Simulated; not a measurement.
# Quasi-harmonic thermodynamics of AlP (F-43m), part 2 of 3

How much does AlP expand with temperature?

Experimental results on record:
- heat capacity C_P per formula unit 42 J/mol/K and bulk modulus 86 GPa near room temperature (given in “High-Throughput Prediction of Finite-Temperature Properties using the Quasi-Harmonic Approximation”, 2016, arXiv:1603.06924)

DFT LDA, scalar-relativistic, plane waves, PAW (the session's first sound run).

So far. Step 2 (A first coarse run): The start is under -0.79 GPa at this level and looks like an insulator or semiconductor on this mesh. Step 4 (Tight relaxation): The residual pressure is -0.0010 GPa, small enough for phonons.

The database entry behind the starting cell differs from later determinations by our own check (0.1 to 0.3 % short, probably kX units), so it need not match the best structure at ambient conditions.

## (5) Phonons on strained cells, functional LDA, q-mesh 2×2×2

The study relaxes the crystal at several strains, solves the phonons on some of them and minimises the free energy at each temperature (static energy, vibrations, the electrons in a metal, and PV under a set pressure); the q-mesh sets how far the force constants reach.

Input file input.yaml:

```yaml
crystal:
  lattice:
    - [0.0, 2.7169780655, 2.7169780655]
    - [2.7169780655, 0.0, 2.7169780655]
    - [2.7169780655, 2.7169780655, 0.0]
  atoms:
    - { symbol: Al, position: [0.0, 0.0, 0.0] }
    - { symbol: P, position: [0.25, 0.25, 0.25] }
kpoints:
  mp_grid: { grid: [8, 8, 8] }
hamiltonian:
  xc: lda
scf:
  occupations: { method: fixed }
output:
  eigenvalues: true
phonons:
  method: dfpt
  qmesh: [2, 2, 2]
  temperatures: { t_max: 800.0, t_step: 50 }
  thermal_expansion: {}
```

On the command line:

```bash
> dft run input.yaml --threads 4 --pin off --max-ram 16384MiB --backend cpu --events-out ev --progress --plain --runs-dir out
```

Numbers of over 12 decimals in the logs are rounded to 6 here.

The program printed:

```text
Warning: phonons: the dynamical matrix that this run interpolates holds no multipole term above the dipole-dipole one, and a site of this crystal is no centre of inversion, so its interpolated transverse optical and acoustic branches and sound speeds can stay off near Gamma, and the density of states and the thermodynamics with them. What a run solves at a wave vector of phonons.qpoints, Gamma apart, where the deck admits one, is free of this, and under fd what a larger phonons.supercell samples
[...]
Crystal: 2 atoms, lattice volume = 40.113 Å³
Basis set: ecut = 487.2 eV, 941 PW (Γ), exchange–correlation on 60×60×60 points (8 copies of the dense FFT grid, shifted against one another)
Bands: 8, of which v1, the nominal top of the filled ones, is band 4 counted from 1 (3 counted from 0)
Symmetry: 24 space group operations
[...]
k-points: 29 of 512 (time reversal used)
[...]
SCF iter   1: F=—  HF=-1240.044503 eV  |F-HF|=—  |Δ(HF+E_count)|=         —  Δρ=4.30e-3  dr2=7.31e-3  ethr=1.77e-3  ⟨swp⟩=5.3  Hψ=1706  notcnv=0  defer=51
[...]
SCF iter   7: F=-1240.042253 eV  HF=-1240.042253 eV  |F-HF|=2.96e-12  |Δ(HF+E_count)|=  1.50e-10  Δρ=9.66e-8  dr2=5.20e-12  ethr=1.00e-12  ⟨swp⟩=10.8  Hψ=1919  notcnv=0
SCF 1 converged in 7 iterations: F = -1240.042253 eV  dr2 = 5.20e-12
[...]
relax step   1: F+E_penalty+E_count = -1240.04225314 eV  Δ(F+E_penalty+E_count) = +0.000e0 eV  max|allowed force component| = 1.573e-16 eV/Å  Δτ_max = 0.0000 Å  (7 SCF iters, accepted)
SCF converged after 7 iterations
Free energy (F): -1240.042253 eV
[...]
Internal energy: -1240.042253 eV  (E = F + TS)
E sigma→0 (E₀):  -1240.042253 eV
Fermi energy:    5.004227 eV
[...]
--- Stress (GPa, compression-positive) ---
       -0.006007      -0.000000      -0.000000
       -0.000000      -0.006007       0.000000
        0.000000       0.000000      -0.006007
  P = ⅓ Tr σ = -0.0060 GPa (-0.060 kbar)
--- Band table (eV; the first three rows and the last of 29) ---
[...]
── thermal expansion: 3 new cells, 3 in all ──
thermal expansion: relaxation of cell 2
thermal expansion: relaxation of cell 3
── thermal expansion: 2 new cells, 5 in all ──
thermal expansion: relaxation of cell 4
thermal expansion: lower-state search of cell 4
thermal expansion: phonons of cell 4
thermal expansion: relaxation of cell 5
thermal expansion: phonons of cell 5
── thermal expansion: 5 new cells, 10 in all ──
thermal expansion: relaxation of cell 6
thermal expansion: relaxation of cell 7
thermal expansion: relaxation of cell 8
thermal expansion: relaxation of cell 9
thermal expansion: relaxation of cell 10
thermal expansion: phonons of cell 6
thermal expansion: phonons of cell 7
WARN: thermal expansion: narrow_supercell: the supercell is narrow for a crystal that has a band gap and may be polar, so the expansion can be far off: type phonons.supercell or phonons.qmesh [3, 3, 3] or more in a new run
--- Relaxed structure (1 steps of the walk, 1 accepted, 0 SCFs on fresh bases) ---
  F+E_penalty+E_count = -1240.04225314 eV   max|allowed force component| = 1.573e-16 eV/Å
  atoms:
    - { symbol: Al, position: [0.0, 0.0, 0.0] }
    - { symbol: P, position: [0.25, 0.25, 0.25] }
--- Thermal expansion: 10 cells in 3 rounds, 0 GPa ---
  no lower state was reached at cell 4
  without vibrations: a 3.84230, b 3.84230, c 3.84230 Å, V 40.1107 Å³, B 90.07 GPa
  at 0 K: a 3.84838, b 3.84838, c 3.84838 Å, V 40.3012 Å³, B 88.60 GPa
  zero-point expansion: a +0.158, b +0.158, c +0.158, V +0.475 %
      T/K        a/Å        b/Å        c/Å       V/Å³ | expansion of a, b, c, V (1e-6/K)   | that of V in the mean from 25 °C | C_P, C_V (J/mol K of the cell) | B_T, B_S (GPa)
     0.00    3.84838    3.84838    3.84838    40.3012 |    0.00    0.00    0.00    0.00 |    0.10 |     0.000     0.000 |    88.60    88.60
   100.00    3.84802    3.84802    3.84802    40.2899 |   -1.44   -1.44   -1.44   -4.31 |    1.56 |    17.067    17.063 |    88.34    88.36
   200.00    3.84787    3.84787    3.84787    40.2853 |    0.70    0.70    0.70    2.10 |    4.30 |    33.485    33.483 |    87.56    87.56
   298.15    3.84841    3.84841    3.84841    40.3023 |    2.02    2.02    2.02    6.05 |       - |    41.025    41.002 |    86.59    86.64
   350.00    3.84886    3.84886    3.84886    40.3163 |    2.42    2.42    2.42    7.27 |    6.69 |    43.181    43.142 |    86.06    86.14
   450.00    3.84990    3.84990    3.84990    40.3490 |    2.93    2.93    2.93    8.80 |    7.63 |    45.678    45.606 |    85.01    85.15
   550.00    3.85109    3.85109    3.85109    40.3866 |    3.25    3.25    3.25    9.75 |    8.30 |    47.059    46.952 |    83.96    84.15
   650.00    3.85239    3.85239    3.85239    40.4274 |    3.48    3.48    3.48   10.43 |    8.82 |    47.900    47.758 |    82.90    83.15
   750.00    3.85376    3.85376    3.85376    40.4707 |    3.65    3.65    3.65   10.95 |    9.24 |    48.455    48.276 |    81.85    82.16
   800.00    3.85448    3.85448    3.85448    40.4931 |    3.73    3.73    3.73   11.18 |    9.43 |    48.666    48.467 |    81.33    81.66
  the static fit leaves 0.000 meV an atom of the energies and, of the stresses, 0.000 GPa of each cell's largest along a strain (root mean squares over the cells), whose Pulay part it has at -0.008 GPa
  vibrations' free energy: its fit passes through its cells
  the electrons' free energy at temperature is not in it: every band gap is over 0.83 eV
  free energies summed between the sampled wave vectors
  estimated error of the fitted expansion in any direction: up to 0.015e-6/K, at 700 K, with few degrees of freedom (an estimate, not a bound: it was exceeded on models of known expansion)
  by sums over the sampled wave vectors an expansion of the volume parts by up to 3.86e-6/K
  by a static energy of one degree less an expansion of the volume parts by up to 0.00e-6/K
  band gaps on the cells' k-points are 1.360 to 1.479 eV
  narrow_supercell: the supercell is narrow for a crystal that has a band gap and may be polar, so the expansion can be far off: type phonons.supercell or phonons.qmesh [3, 3, 3] or more in a new run
```

Elapsed: 40 s, on 4 threads of Arm Neoverse V2, shared host; peak memory 0.53 GiB.

This step gave:

- pressure: -0.006007 GPa
- gap on the k-mesh: 1.420 eV
- volume expansion coefficient at 298 K: 6.045 1e-6/K
- C_P at 298 K: 20.51 J/mol-atom/K
- entropy at 298 K: 21.50 J/mol-atom/K
- isothermal bulk modulus at 298 K: 86.59 GPa
- Grüneisen parameter at 298 K: 0.3099
- volume at 298 K: 20.15 Å³/atom
- principal linear expansion coefficients at 298 K: 2.015, 2.015, 2.015 1e-6/K

Strained cells of the study; zero-point energy where phonons were solved; the pressures are stresses at a fixed cutoff and can carry an offset from the finite basis. Expansion cells, by row:

```csv
cell,|a| (Å),|b| (Å),|c| (Å),V (Å³/atom),E - E_lowest (meV/atom),"pressure, compression positive (GPa)",gap (eV),zero-point energy (meV/atom)
1,3.842,3.842,3.842,20.06,0,-0.014,1.42,-
2,3.873,3.873,3.873,20.54,3.184,-2.063,1.465,-
3,3.812,3.812,3.812,19.58,3.258,2.247,1.372,-
4,3.843,3.843,3.843,20.06,0,-0.027,1.42,56.39
5,3.862,3.862,3.862,20.36,1.283,-1.332,1.448,55.6
6,3.852,3.852,3.852,20.2,0.291,-0.646,1.433,56.02
7,3.869,3.869,3.869,20.48,2.485,-1.832,1.46,55.28
8,3.804,3.804,3.804,19.47,5.087,2.837,1.36,-
9,3.823,3.823,3.823,19.76,1.241,1.362,1.391,-
10,3.883,3.883,3.883,20.7,5.513,-2.676,1.479,-
```

Quasi-harmonic; a, b, c are the run's own cell vectors. Expansion, by row:

```csv
T (K),a (Å),b (Å),c (Å),alpha (deg),beta (deg),gamma (deg),cell volume (Å³/cell),alpha_a (1e-6/K),alpha_b (1e-6/K),alpha_c (1e-6/K),alpha_V (1e-6/K),C_P (J/mol-atom/K),C_V (J/mol-atom/K),S (J/mol-atom/K),B_T (GPa),B_S (GPa),Grueneisen,extrapolation,fit error (1e-6/K)
0,3.848,3.848,3.848,60,60,60,40.3,0,0,0,0,0,0,0,88.6,88.6,-,0,0
50,3.848,3.848,3.848,60,60,60,40.3,-1.15,-1.15,-1.15,-3.45,3.261,3.26,1.394,88.55,88.56,-1.138,0,0
100,3.848,3.848,3.848,60,60,60,40.29,-1.44,-1.44,-1.44,-4.31,8.533,8.531,5.292,88.34,88.36,-0.541,0,0
150,3.848,3.848,3.848,60,60,60,40.28,-0.37,-0.37,-0.37,-1.1,13.28,13.28,9.684,87.99,87.99,-0.088,0,0
200,3.848,3.848,3.848,60,60,60,40.29,0.7,0.7,0.7,2.1,16.74,16.74,14.01,87.56,87.56,0.133,0,0
250,3.848,3.848,3.848,60,60,60,40.29,1.48,1.48,1.48,4.45,19.04,19.03,18.01,87.08,87.1,0.247,0,0
298.1,3.848,3.848,3.848,60,60,60,40.3,2.02,2.02,2.02,6.05,20.51,20.5,21.5,86.59,86.64,0.31,0,0.01
300,3.848,3.848,3.848,60,60,60,40.3,2.03,2.03,2.03,6.1,20.56,20.55,21.63,86.57,86.62,0.312,0,0.01
350,3.849,3.849,3.849,60,60,60,40.32,2.42,2.42,2.42,7.27,21.59,21.57,24.88,86.06,86.14,0.352,0,0.01
400,3.849,3.849,3.849,60,60,60,40.33,2.71,2.71,2.71,8.14,22.32,22.29,27.81,85.54,85.64,0.379,0,0.01
450,3.85,3.85,3.85,60,60,60,40.35,2.93,2.93,2.93,8.8,22.84,22.8,30.47,85.01,85.15,0.398,0,0.01
500,3.85,3.85,3.85,60,60,60,40.37,3.11,3.11,3.11,9.32,23.23,23.19,32.9,84.48,84.65,0.413,0,0.01
550,3.851,3.851,3.851,60,60,60,40.39,3.25,3.25,3.25,9.75,23.53,23.48,35.13,83.96,84.15,0.424,0,0.01
600,3.852,3.852,3.852,60,60,60,40.41,3.37,3.37,3.37,10.11,23.76,23.7,37.18,83.43,83.65,0.433,0,0.01
650,3.852,3.852,3.852,60,60,60,40.43,3.48,3.48,3.48,10.43,23.95,23.88,39.09,82.9,83.15,0.441,0,0.02
700,3.853,3.853,3.853,60,60,60,40.45,3.57,3.57,3.57,10.7,24.1,24.02,40.88,82.38,82.65,0.447,0,0.02
750,3.854,3.854,3.854,60,60,60,40.47,3.65,3.65,3.65,10.95,24.23,24.14,42.54,81.85,82.16,0.453,0,0.02
800,3.854,3.854,3.854,60,60,60,40.49,3.73,3.73,3.73,11.18,24.33,24.23,44.11,81.33,81.66,0.458,0,0.01
```

Table of expansion coefficient by temperature; values in 1e-6/K:

```csv
temperature (K),volume,principal 1
0,0,0
50,-3.45,-1.15
100,-4.31,-1.44
150,-1.1,-0.37
200,2.1,0.7
250,4.45,1.48
298,6.05,2.02
300,6.1,2.03
350,7.27,2.42
400,8.14,2.71
450,8.8,2.93
500,9.32,3.11
550,9.75,3.25
600,10.1,3.37
650,10.4,3.48
700,10.7,3.57
750,10.9,3.65
800,11.2,3.73
```

At 298 K the volume expansion is 6.05 × 10⁻⁶/K and B_T is 86.6 GPa. The log warns that this q-mesh is too narrow, so the figure can be far off. The program raised the cutoff to 487.2 eV by itself: with no cutoff typed, the study takes about 1.16 times the default for its relaxations and scales it with the volume for the phonons.

## (6) The quasi-harmonic study, q-mesh 4×4×4

The study relaxes the crystal at several strains, solves the phonons on some of them and minimises the free energy at each temperature (static energy, vibrations, the electrons in a metal, and PV under a set pressure); the q-mesh sets how far the force constants reach.

input.yaml: that of step 5 with these lines changed.

```diff
@@ -18,3 +18,3 @@
   method: dfpt
-  qmesh: [2, 2, 2]
+  qmesh: [4, 4, 4]
   temperatures: { t_max: 800.0, t_step: 50 }
```

The program printed:

```text
[...]
Crystal: 2 atoms, lattice volume = 40.113 Å³
Basis set: ecut = 487.2 eV, 941 PW (Γ), exchange–correlation on 60×60×60 points (8 copies of the dense FFT grid, shifted against one another)
Bands: 8, of which v1, the nominal top of the filled ones, is band 4 counted from 1 (3 counted from 0)
Symmetry: 24 space group operations
[...]
k-points: 29 of 512 (time reversal used)
[...]
SCF iter   1: F=—  HF=-1240.044503 eV  |F-HF|=—  |Δ(HF+E_count)|=         —  Δρ=4.30e-3  dr2=7.31e-3  ethr=1.77e-3  ⟨swp⟩=5.3  Hψ=1706  notcnv=0  defer=51
[...]
SCF iter   7: F=-1240.042253 eV  HF=-1240.042253 eV  |F-HF|=2.96e-12  |Δ(HF+E_count)|=  1.50e-10  Δρ=9.66e-8  dr2=5.20e-12  ethr=1.00e-12  ⟨swp⟩=10.8  Hψ=1919  notcnv=0
SCF 1 converged in 7 iterations: F = -1240.042253 eV  dr2 = 5.20e-12
[...]
relax step   1: F+E_penalty+E_count = -1240.04225314 eV  Δ(F+E_penalty+E_count) = +0.000e0 eV  max|allowed force component| = 1.573e-16 eV/Å  Δτ_max = 0.0000 Å  (7 SCF iters, accepted)
SCF converged after 7 iterations
Free energy (F): -1240.042253 eV
[...]
Internal energy: -1240.042253 eV  (E = F + TS)
E sigma→0 (E₀):  -1240.042253 eV
Fermi energy:    5.004227 eV
[...]
--- Stress (GPa, compression-positive) ---
       -0.006007      -0.000000      -0.000000
       -0.000000      -0.006007       0.000000
        0.000000       0.000000      -0.006007
  P = ⅓ Tr σ = -0.0060 GPa (-0.060 kbar)
--- Band table (eV; the first three rows and the last of 29) ---
[...]
── thermal expansion: 3 new cells, 3 in all ──
thermal expansion: relaxation of cell 2
thermal expansion: relaxation of cell 3
── thermal expansion: 2 new cells, 5 in all ──
thermal expansion: relaxation of cell 4
thermal expansion: lower-state search of cell 4
thermal expansion: phonons of cell 4
thermal expansion: relaxation of cell 5
thermal expansion: phonons of cell 5
── thermal expansion: 5 new cells, 10 in all ──
thermal expansion: relaxation of cell 6
thermal expansion: relaxation of cell 7
thermal expansion: relaxation of cell 8
thermal expansion: relaxation of cell 9
thermal expansion: relaxation of cell 10
thermal expansion: phonons of cell 6
thermal expansion: phonons of cell 7
--- Relaxed structure (1 steps of the walk, 1 accepted, 0 SCFs on fresh bases) ---
  F+E_penalty+E_count = -1240.04225314 eV   max|allowed force component| = 1.573e-16 eV/Å
  atoms:
    - { symbol: Al, position: [0.0, 0.0, 0.0] }
    - { symbol: P, position: [0.25, 0.25, 0.25] }
--- Thermal expansion: 10 cells in 3 rounds, 0 GPa ---
  no lower state was reached at cell 4
  without vibrations: a 3.84230, b 3.84230, c 3.84230 Å, V 40.1107 Å³, B 90.07 GPa
  at 0 K: a 3.84862, b 3.84862, c 3.84862 Å, V 40.3088 Å³, B 88.61 GPa
  zero-point expansion: a +0.164, b +0.164, c +0.164, V +0.494 %
[...]
0.00    3.84862    3.84862    3.84862    40.3088 |    0.00    0.00    0.00    0.00 |    2.40 |     0.000     0.000 |    88.61    88.61
   100.00    3.84843    3.84843    3.84843    40.3029 |   -0.64   -0.64   -0.64   -1.91 |    4.35 |    16.914    16.914 |    88.42    88.43
   200.00    3.84863    3.84863    3.84863    40.3092 |    1.65    1.65    1.65    4.95 |    7.20 |    33.599    33.589 |    87.74    87.76
   298.15    3.84954    3.84954    3.84954    40.3377 |    2.99    2.99    2.99    8.98 |       - |    41.143    41.093 |    86.86    86.96
   350.00    3.85018    3.85018    3.85018    40.3578 |    3.41    3.41    3.41   10.23 |    9.64 |    43.296    43.219 |    86.37    86.52
   450.00    3.85160    3.85160    3.85160    40.4026 |    3.93    3.93    3.93   11.79 |   10.60 |    45.792    45.662 |    85.40    85.64
   550.00    3.85318    3.85318    3.85318    40.4523 |    4.25    4.25    4.25   12.76 |   11.29 |    47.178    46.994 |    84.43    84.76
   650.00    3.85487    3.85487    3.85487    40.5054 |    4.48    4.48    4.48   13.45 |   11.82 |    48.030    47.790 |    83.45    83.87
   750.00    3.85663    3.85663    3.85663    40.5611 |    4.67    4.67    4.67   14.00 |   12.26 |    48.598    48.302 |    82.47    82.98
   800.00    3.85754    3.85754    3.85754    40.5897 |    4.74    4.74    4.74   14.23 |   12.45 |    48.816    48.491 |    81.99    82.54
[...]
vibrations' free energy: its fit passes through its cells
  the electrons' free energy at temperature is not in it: every band gap is over 0.83 eV
  free energies summed between the sampled wave vectors
[...]
band gaps on the cells' k-points are 1.360 to 1.479 eV
```

Wall time 2.7 min (4 threads); peak memory 0.8 GiB; 10 min of CPU time.

Numbers from this step:

| Quantity | Value |
| --- | --- |
| volume expansion coefficient at 298 K | 8.983 1e-6/K |
| C_P at 298 K | 20.57 J/mol-atom/K |
| entropy at 298 K | 21.09 J/mol-atom/K |
| isothermal bulk modulus at 298 K | 86.86 GPa |
| Grüneisen parameter at 298 K | 0.4613 |
| volume at 298 K | 20.17 Å³/atom |
| principal linear expansion coefficients at 298 K | 2.994, 2.994, 2.994 1e-6/K |

Strained cells of the study; zero-point energy where phonons were solved; the pressures are stresses at a fixed cutoff and can carry an offset from the finite basis. Expansion cells, by row:

```csv
cell,|a| (Å),|b| (Å),|c| (Å),V (Å³/atom),E - E_lowest (meV/atom),"pressure, compression positive (GPa)",gap (eV),zero-point energy (meV/atom)
1,3.842,3.842,3.842,20.06,0,-0.014,1.42,-
2,3.873,3.873,3.873,20.54,3.184,-2.063,1.465,-
3,3.812,3.812,3.812,19.58,3.258,2.247,1.372,-
4,3.843,3.843,3.843,20.06,0,-0.027,1.42,56.38
5,3.862,3.862,3.862,20.36,1.283,-1.332,1.448,55.55
6,3.852,3.852,3.852,20.2,0.291,-0.646,1.433,55.99
7,3.869,3.869,3.869,20.48,2.485,-1.832,1.46,55.22
8,3.804,3.804,3.804,19.47,5.087,2.837,1.36,-
9,3.823,3.823,3.823,19.76,1.241,1.362,1.391,-
10,3.883,3.883,3.883,20.7,5.513,-2.676,1.479,-
```

Quasi-harmonic; a, b, c are the run's own cell vectors. Expansion, by row:

```csv
T (K),a (Å),b (Å),c (Å),alpha (deg),beta (deg),gamma (deg),cell volume (Å³/cell),alpha_a (1e-6/K),alpha_b (1e-6/K),alpha_c (1e-6/K),alpha_V (1e-6/K),C_P (J/mol-atom/K),C_V (J/mol-atom/K),S (J/mol-atom/K),B_T (GPa),B_S (GPa),Grueneisen,extrapolation,fit error (1e-6/K)
0,3.849,3.849,3.849,60,60,60,40.31,0,0,0,0,0,0,0,88.61,88.61,-,0,0
50,3.849,3.849,3.849,60,60,60,40.31,-0.63,-0.63,-0.63,-1.9,2.93,2.93,1.105,88.58,88.59,-0.699,0,0
100,3.848,3.848,3.848,60,60,60,40.3,-0.64,-0.64,-0.64,-1.91,8.457,8.457,4.857,88.42,88.43,-0.242,0,0
150,3.848,3.848,3.848,60,60,60,40.3,0.54,0.54,0.54,1.61,13.31,13.31,9.242,88.13,88.13,0.13,0,0
200,3.849,3.849,3.849,60,60,60,40.31,1.65,1.65,1.65,4.95,16.8,16.79,13.58,87.74,87.76,0.314,0,0
250,3.849,3.849,3.849,60,60,60,40.32,2.45,2.45,2.45,7.36,19.1,19.09,17.6,87.3,87.36,0.408,0,0.01
298.1,3.85,3.85,3.85,60,60,60,40.34,2.99,2.99,2.99,8.98,20.57,20.55,21.09,86.86,86.96,0.461,0,0.01
300,3.85,3.85,3.85,60,60,60,40.34,3.01,3.01,3.01,9.04,20.62,20.59,21.22,86.84,86.95,0.463,0,0.01
350,3.85,3.85,3.85,60,60,60,40.36,3.41,3.41,3.41,10.23,21.65,21.61,24.48,86.37,86.52,0.497,0,0.01
400,3.851,3.851,3.851,60,60,60,40.38,3.7,3.7,3.7,11.11,22.37,22.32,27.42,85.89,86.08,0.52,0,0.01
450,3.852,3.852,3.852,60,60,60,40.4,3.93,3.93,3.93,11.79,22.9,22.83,30.09,85.4,85.64,0.536,0,0.01
500,3.852,3.852,3.852,60,60,60,40.43,4.11,4.11,4.11,12.32,23.29,23.21,32.52,84.92,85.2,0.549,0,0.01
550,3.853,3.853,3.853,60,60,60,40.45,4.25,4.25,4.25,12.76,23.59,23.5,34.76,84.43,84.76,0.558,0,0.01
600,3.854,3.854,3.854,60,60,60,40.48,4.38,4.38,4.38,13.13,23.82,23.72,36.82,83.94,84.31,0.566,0,0.01
650,3.855,3.855,3.855,60,60,60,40.51,4.48,4.48,4.48,13.45,24.02,23.89,38.73,83.45,83.87,0.573,0,0.01
700,3.856,3.856,3.856,60,60,60,40.53,4.58,4.58,4.58,13.74,24.17,24.04,40.52,82.96,83.42,0.579,0,0.01
750,3.857,3.857,3.857,60,60,60,40.56,4.67,4.67,4.67,14,24.3,24.15,42.19,82.47,82.98,0.584,0,0.01
800,3.858,3.858,3.858,60,60,60,40.59,4.74,4.74,4.74,14.23,24.41,24.25,43.77,81.99,82.54,0.588,0,0.01
```

Expansion coefficient against temperature; values in 1e-6/K:

```csv
temperature (K),volume,principal 1
0,0,0
50,-1.9,-0.63
100,-1.91,-0.64
150,1.61,0.54
200,4.95,1.65
250,7.36,2.45
298,8.98,2.99
300,9.04,3.01
350,10.2,3.41
400,11.1,3.7
450,11.8,3.93
500,12.3,4.11
550,12.8,4.25
600,13.1,4.38
650,13.4,4.48
700,13.7,4.58
750,14,4.67
800,14.2,4.74
```

Changing the q-mesh (2×2×2 → 4×4×4) takes the volume expansion at 298 K from 6.05 to 8.98 × 10⁻⁶/K and B_T from 86.6 to 86.9 GPa.

(Continued in part 3 of 3.)

[Logs are printed without paths, hosts, clocks, repeated set-up lines and the standing remarks that a program may print on its own settings, such as how far it seeks lower states.]

[Hosts, paths, dates, database ids (printed as entryN), source tags and the programs' standing remarks are cut or masked in the printed files.]

[A step with changed settings may run another functional than the one named; its input shows which.]

[Pressures of single members of a volume series are the stress at the run's cutoff; with an incomplete basis they can lie off −dE/dV of the same runs, and they are not shown converged.]
